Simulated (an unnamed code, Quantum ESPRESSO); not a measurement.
## LaMg (Pm-3m): what goes wrong in a phonon run

Wanted: the program's answer to mistakes in the inputs for LaMg (Pm-3m).

Method: DFT LDA, scalar-relativistic, plane waves, JTH PAW pseudopotentials, in Quantum ESPRESSO 7.5.

## Step 1: The structure

The structure is cubic, space group Pm-3m (No. 221). Conventional cell: a = 3.863 Å, b = 3.863 Å, c = 3.863 Å, α = 90.00°, β = 90.00°, γ = 90.00°. Nearest to La lie 8 Mg at 3.35 Å. Mg has 8 La at 3.35 Å nearest. Farther neighbours are not listed.

## Step 2: Self-consistent run for the response

Perturbation theory inherits every error of the wavefunctions, so the threshold is set near the limit of the arithmetic. Occupations are smeared.

Contents of scf.in:

```
&CONTROL
  calculation = 'scf'
  prefix      = 'x'
  outdir      = './tmp'
  pseudo_dir  = './pseudo'
  tprnfor     = .true.
  tstress     = .true.
/
&SYSTEM
  ibrav       = 0
  nat         = 2
  ntyp        = 2
  ecutwfc     = 50.0
  ecutrho     = 250.0
  occupations = 'smearing'
  smearing    = 'mv'
  degauss     = 0.02
/
&ELECTRONS
  conv_thr         = 1.0d-12
  mixing_beta      = 0.7
  electron_maxstep = 100
/
ATOMIC_SPECIES
 La    138.9055  La.upf
 Mg     24.3050  Mg.upf
CELL_PARAMETERS angstrom
     3.863454970    0.000000000    0.000000000
     0.000000000    3.863454970    0.000000000
     0.000000000    0.000000000    3.863454970
ATOMIC_POSITIONS crystal
 La     0.500000000   0.500000000   0.500000000
 Mg     0.000000000   0.000000000   0.000000000
K_POINTS automatic
 8 8 8 0 0 0
```

On the command line:

```sh
> OMP_NUM_THREADS=1 mpirun -n 4 pw.x -nk 4 -in scf.in > scf.out
```

The log of the run:

```text
[banners, grids, parts of the stress and lines that vanish by symmetry left out]
Program PWSCF v.7.5
     file La.upf: wavefunction(s)  5S 6S 5P 0P 5D 0D 4F 0F renormalized
     file Mg.upf: wavefunction(s)  3P renormalized
[...]
kinetic-energy cutoff     =      50.0000  Ry
     charge density cutoff     =     250.0000  Ry
     scf convergence threshold =      1.0E-12
[...]
Exchange-correlation= SLA PW NOGX NOGC
                           (   1   4   0   0   0   0   0)
[...]
48 Sym. Ops., with inversion, found
[...]
number of k points=    35  Marzari-Vanderbilt smearing, width (Ry)=  0.0200
[...]
c_bands:  2 eigenvalues not converged
     c_bands:  2 eigenvalues not converged
[...]
End of self-consistent calculation
[...]
the Fermi energy is     9.4333 ev
!    total energy              =    -585.08961836 Ry
[...]
convergence has been achieved in  13 iterations
[...]
atom    1 type  1   force =     0.00000000    0.00000000    0.00000000
     atom    2 type  2   force =     0.00000000    0.00000000    0.00000000
     Total force =     0.000000     Total SCF correction =     0.000000
[...]
total   stress  (Ry/bohr**3)                   (kbar)     P=        0.10
[...]
XML data file, charge density, pseudopotentials, collected wavefunctions

   JOB DONE.
```

Elapsed: 12 s, on 4 MPI ranks of Arm Neoverse V2, shared host.

This step gave:

```
volume per atom   : 28.83 Å³
pressure          : 0.01 GPa
gap on the k-mesh : 0 eV
```

The cell stands at 0.01 GPa, close enough for phonons.

## Step 3: Zone-centre response

At q = 0 one unit cell holds all displacements; symmetry groups them into irreducible representations that are solved one by one. With smeared occupations no response to a homogeneous field can be asked.

Contents of ph.in:

```
phonons
&INPUTPH
  prefix       = 'x'
  outdir       = './tmp'
  fildyn       = 'g.dyn'
  tr2_ph       = 1.0d-18
  alpha_mix(1) = 0.4
  nmix_ph      = 8
/
0.000000000 0.000000000 0.000000000
```

On the command line:

```sh
> OMP_NUM_THREADS=1 mpirun -n 4 ph.x -nk 4 -in ph.in > ph.out
```

The log of the run:

```text
[banners, grids, parts of the stress and lines that vanish by symmetry left out]
[banner, memory and clock lines left out]
Program PHONON v.7.5

     ./tmp/x.save/

     file La.upf: wavefunction(s)  5S 6S 5P 0P 5D 0D 4F 0F renormalized
     file Mg.upf: wavefunction(s)  3P renormalized

     IMPORTANT: XC functional enforced from input :
     Exchange-correlation= PW
                           (   1   4   0   0   0   0   0)
     Any further DFT definition will be discarded
     Please, verify this is what you really want

     G-vector sticks info

     Check: negative core charge=   -0.000004
     Reading collected, re-writing distributed wavefunctions in ./tmp/

     Number and degeneracy of irreps per q-point
       N         xq(1)         xq(2)         xq(3)   N irreps
       1   0.000000000   0.000000000   0.000000000       2
        3   3

     Calculation of q =    0.0000000   0.0000000   0.0000000

     phonons

     bravais-lattice index     =            0
     lattice parameter (alat)  =       7.3009  a.u.
     unit-cell volume          =     389.1564 (a.u.)^3
     number of atoms/cell      =            2
     number of atomic types    =            2
     kinetic-energy cut-off    =      50.0000  Ry
     charge density cut-off    =     250.0000  Ry
     convergence threshold     =      1.0E-18
     beta                      =       0.4000
     number of iterations used =            8
     Exchange-correlation= PW
                           (   1   4   0   0   0   0   0)

     celldm(1)=    7.30087  celldm(2)=    0.00000  celldm(3)=    0.00000
     celldm(4)=    0.00000  celldm(5)=    0.00000  celldm(6)=    0.00000

     crystal axes: (cart. coord. in units of alat)
               a(1) = (  1.0000  0.0000  0.0000 )
               a(2) = (  0.0000  1.0000  0.0000 )
               a(3) = (  0.0000  0.0000  1.0000 )

     reciprocal axes: (cart. coord. in units 2 pi/alat)
               b(1) = (  1.0000  0.0000  0.0000 )
               b(2) = (  0.0000  1.0000  0.0000 )
               b(3) = (  0.0000  0.0000  1.0000 )

     Atoms inside the unit cell:

     Cartesian axes

     site n.  atom      mass           positions (alat units)
        1  La    138.9055   tau(    1) = (    0.50000    0.50000    0.50000  )
        2  Mg     24.3050   tau(    2) = (    0.00000    0.00000    0.00000  )

     Computing dynamical matrix for
                    q = (   0.0000000   0.0000000   0.0000000 )

     49 Sym.Ops. (with q -> -q+G )

     G cutoff =  337.5435  (  25821 G-vectors)     FFT grid: ( 40, 40, 40)
     G cutoff =  270.0348  (  18805 G-vectors)  smooth grid: ( 36, 36, 36)

     number of k points=    35  Marzari-Vanderbilt smearing, width (Ry)=  0.0200
                       cart. coord. in units 2pi/alat
        k(    1) = (   0.0000000   0.0000000   0.0000000), wk =   0.0039062
        k(    2) = (   0.0000000   0.0000000   0.1250000), wk =   0.0234375
        k(    3) = (   0.0000000   0.0000000   0.2500000), wk =   0.0234375
        [... further k-points left out ...]

     PseudoPot. # 1 for La read from file:
     ./pseudo/La.upf
     Pseudo is Projector augmented-wave + core cor, Zval = 11.0
     Shape of augmentation charge: SINC**2
     Using radial grid of 1101 points,  8 beta functions with:
                l(1) =   0
                l(2) =   0
                l(3) =   1
                l(4) =   1
                l(5) =   2
                l(6) =   2
                l(7) =   3
                l(8) =   3
     Q(r) pseudized with 0 coefficients

     PseudoPot. # 2 for Mg read from file:
     ./pseudo/Mg.upf
     Pseudo is Projector augmented-wave + core cor, Zval = 10.0
     Shape of augmentation charge: SINC**2
     Using radial grid of  976 points,  4 beta functions with:
                l(1) =   0
                l(2) =   0
                l(3) =   1
                l(4) =   1
     Q(r) pseudized with 0 coefficients

     Mode symmetry, O_h (m-3m)  point group:

     Atomic displacements:
     There are    2 irreducible representations

     Representation     1      3 modes -  To be done

     Representation     2      3 modes -  To be done

     Alpha used in Ewald sum =   2.4000

     Representation #   1 modes #   1   2   3

     Self-consistent Calculation
      thresh= 1.000E-02 alpha_mix =  0.400 |ddv_scf|^2 =  1.541E-06
      thresh= 1.241E-04 alpha_mix =  0.400 |ddv_scf|^2 =  1.494E-07
      thresh= 3.866E-05 alpha_mix =  0.400 |ddv_scf|^2 =  1.929E-08
      thresh= 1.389E-05 alpha_mix =  0.400 |ddv_scf|^2 =  6.618E-10
      thresh= 2.573E-06 alpha_mix =  0.400 |ddv_scf|^2 =  6.109E-12
      thresh= 2.472E-07 alpha_mix =  0.400 |ddv_scf|^2 =  5.557E-13
      thresh= 7.454E-08 alpha_mix =  0.400 |ddv_scf|^2 =  4.883E-15
      thresh= 6.988E-09 alpha_mix =  0.400 |ddv_scf|^2 =  9.687E-18
      thresh= 3.112E-10 alpha_mix =  0.400 |ddv_scf|^2 =  2.279E-18
      thresh= 1.510E-10 alpha_mix =  0.400 |ddv_scf|^2 =  4.372E-21

     End of self-consistent calculation

     Convergence has been achieved

     Representation #   2 modes #   4   5   6

     Self-consistent Calculation
      thresh= 1.000E-02 alpha_mix =  0.400 |ddv_scf|^2 =  6.928E-07
      thresh= 8.324E-05 alpha_mix =  0.400 |ddv_scf|^2 =  5.536E-09
      thresh= 7.440E-06 alpha_mix =  0.400 |ddv_scf|^2 =  9.181E-10
      thresh= 3.030E-06 alpha_mix =  0.400 |ddv_scf|^2 =  5.768E-12
      thresh= 2.402E-07 alpha_mix =  0.400 |ddv_scf|^2 =  3.937E-13
      thresh= 6.274E-08 alpha_mix =  0.400 |ddv_scf|^2 =  5.464E-14
      thresh= 2.338E-08 alpha_mix =  0.400 |ddv_scf|^2 =  2.797E-16
      thresh= 1.672E-09 alpha_mix =  0.400 |ddv_scf|^2 =  1.266E-18
      thresh= 1.125E-10 alpha_mix =  0.400 |ddv_scf|^2 =  1.199E-19

     End of self-consistent calculation

     Convergence has been achieved

     Number of q in the star =    1
     List of q in the star:
          1   0.000000000   0.000000000   0.000000000

     Diagonalizing the dynamical matrix

     q = (    0.000000000   0.000000000   0.000000000 )

 **************************************************************************
     freq (    1) =       0.055405 [THz] =       1.848117 [cm-1]
     freq (    2) =       0.055405 [THz] =       1.848117 [cm-1]
     freq (    3) =       0.055405 [THz] =       1.848117 [cm-1]
     freq (    4) =       6.174002 [THz] =     205.942536 [cm-1]
     freq (    5) =       6.174002 [THz] =     205.942536 [cm-1]
     freq (    6) =       6.174002 [THz] =     205.942536 [cm-1]
 **************************************************************************

     Mode symmetry, O_h (m-3m)  point group:

     freq (   1-   3) =          1.8  [cm-1]   --> T_1u G_15  G_4- I
     freq (   4-   6) =        205.9  [cm-1]   --> T_1u G_15  G_4- I
```

The job ended after 2.2 min (4 MPI ranks).

This step gave:

| Item | Value |
| --- | --- |
| largest acoustic frequency at the zone centre before the sum rule | 1.85 cm⁻¹ |
| highest optical zone-centre mode (no LO-TO term) | 205.9 cm⁻¹ |
| lowest optical zone-centre mode | 205.9 cm⁻¹ |

The acoustic modes at Γ come out as far as 1.9 cm⁻¹ from zero, where they should vanish, a small numerical error.

## Step 4: Ground state: Gamma-only wave functions

A fault is put into the input on purpose.

Changes to scf.in since step 2:

```diff
@@ -19,5 +19,5 @@
 &ELECTRONS
-  conv_thr         = 1.0d-12
+  conv_thr         = 1.0d-10
   mixing_beta      = 0.7
-  electron_maxstep = 100
+  electron_maxstep = 60
 /
@@ -33,3 +33,2 @@
  Mg     0.000000000   0.000000000   0.000000000
-K_POINTS automatic
- 8 8 8 0 0 0
+K_POINTS gamma
```

On the command line:

```sh
> OMP_NUM_THREADS=1 mpirun -n 4 pw.x -nk 1 -in scf.in > scf.out
```

The log of the run:

```text
[banners, grids, parts of the stress and lines that vanish by symmetry left out]
[banner, memory and clock lines left out]
Program PWSCF v.7.5

[...]
kinetic-energy cutoff     =      50.0000  Ry
     charge density cutoff     =     250.0000  Ry
     scf convergence threshold =      1.0E-10
[...]
Exchange-correlation= SLA PW NOGX NOGC
                           (   1   4   0   0   0   0   0)
[...]
48 Sym. Ops., with inversion, found
[...]
number of k points=     1  Marzari-Vanderbilt smearing, width (Ry)=  0.0200
[...]
End of self-consistent calculation
[...]
the Fermi energy is     9.4039 ev
!    total energy              =    -585.24693699 Ry
[...]
convergence has been achieved in  10 iterations
[...]
atom    1 type  1   force =     0.00000000    0.00000000    0.00000000
     atom    2 type  2   force =     0.00000000    0.00000000    0.00000000
     Total force =     0.000000     Total SCF correction =     0.000021
[...]
total   stress  (Ry/bohr**3)                   (kbar)     P=      -55.30
[...]
XML data file, charge density, pseudopotentials, collected wavefunctions
```

It took 2.7 s on 4 MPI ranks.

The program raised no error, yet the settings are not those of a careful run.

The fault: Gamma-only wave functions; the pressure is -5.530 GPa against 0.01 GPa in the sound run.

ph.x needs complex wavefunctions on a k mesh.

## Step 5: Linear response at Γ: Gamma-only wave functions

The response is run on the faulty ground state of the step before.

It starts from a fresh copy of the ground state of step 4.

Contents of ph.in:

```
phonons
&INPUTPH
  prefix       = 'x'
  outdir       = './tmp'
  fildyn       = 'b.dyn'
  tr2_ph       = 1.0d-18
  alpha_mix(1) = 0.4
  nmix_ph      = 8
  niter_ph     = 50
/
0.000000000 0.000000000 0.000000000
```

On the command line:

```sh
> OMP_NUM_THREADS=1 mpirun -n 4 ph.x -nk 1 -in ph.in > ph.out
```

The log of the run:

```text
[banner, memory and clock lines left out]
Program PHONON v.7.5

     ./tmp/x.save/

     file La.upf: wavefunction(s)  5S 6S 5P 0P 5D 0D 4F 0F renormalized
     file Mg.upf: wavefunction(s)  3P renormalized

     IMPORTANT: XC functional enforced from input :
     Exchange-correlation= PW
                           (   1   4   0   0   0   0   0)
     Any further DFT definition will be discarded
     Please, verify this is what you really want

     Check: negative core charge=   -0.000004

     negative rho (up, down):  1.233E-05 0.000E+00
     Reading collected, re-writing distributed wavefunctions in ./tmp/

 %%%%%%%%%%%%%%%%%%%%%%%%%%%%%%%%%%%%%%%%%%%%%%%%%%%%%%%%%%%%%%%%%%%%%%%%%%%%%%
     Error in routine phq_readin (1):
     cannot start from pw.x data file using Gamma-point tricks
 %%%%%%%%%%%%%%%%%%%%%%%%%%%%%%%%%%%%%%%%%%%%%%%%%%%%%%%%%%%%%%%%%%%%%%%%%%%%%%

     stopping ...
[abort message of the MPI launcher left out]
[abort message of the MPI launcher left out]
```

Elapsed: 0.94 s, on 4 MPI ranks.

The program refused the input: “Error in routine phq_readin (1): cannot start from pw.x data file using Gamma-point tricks”.

The fault: Gamma-only wave functions.

ph.x needs complex wavefunctions on a k mesh.

## Step 6: Outcome

```
Gamma-only wave functions (pw.x) : ran to the end; the pressure is -5.530 GPa against 0.01 GPa in the sound run
Gamma-only wave functions (ph.x) : refused: Error in routine phq_readin (1): cannot start from pw.x data file using Gamma-point tricks
```

In words: An error message ends the chain for Gamma-only wave functions.

[Host names and launcher messages were left out of these logs when they were recorded.]

[Logs are printed without paths, hosts, clocks, repeated set-up lines and the standing remarks that a program may print on its own settings, such as how far it seeks lower states.]

[Hosts, paths, dates, database ids (printed as entryN), source tags and the programs' standing remarks are cut or masked in the printed files.]
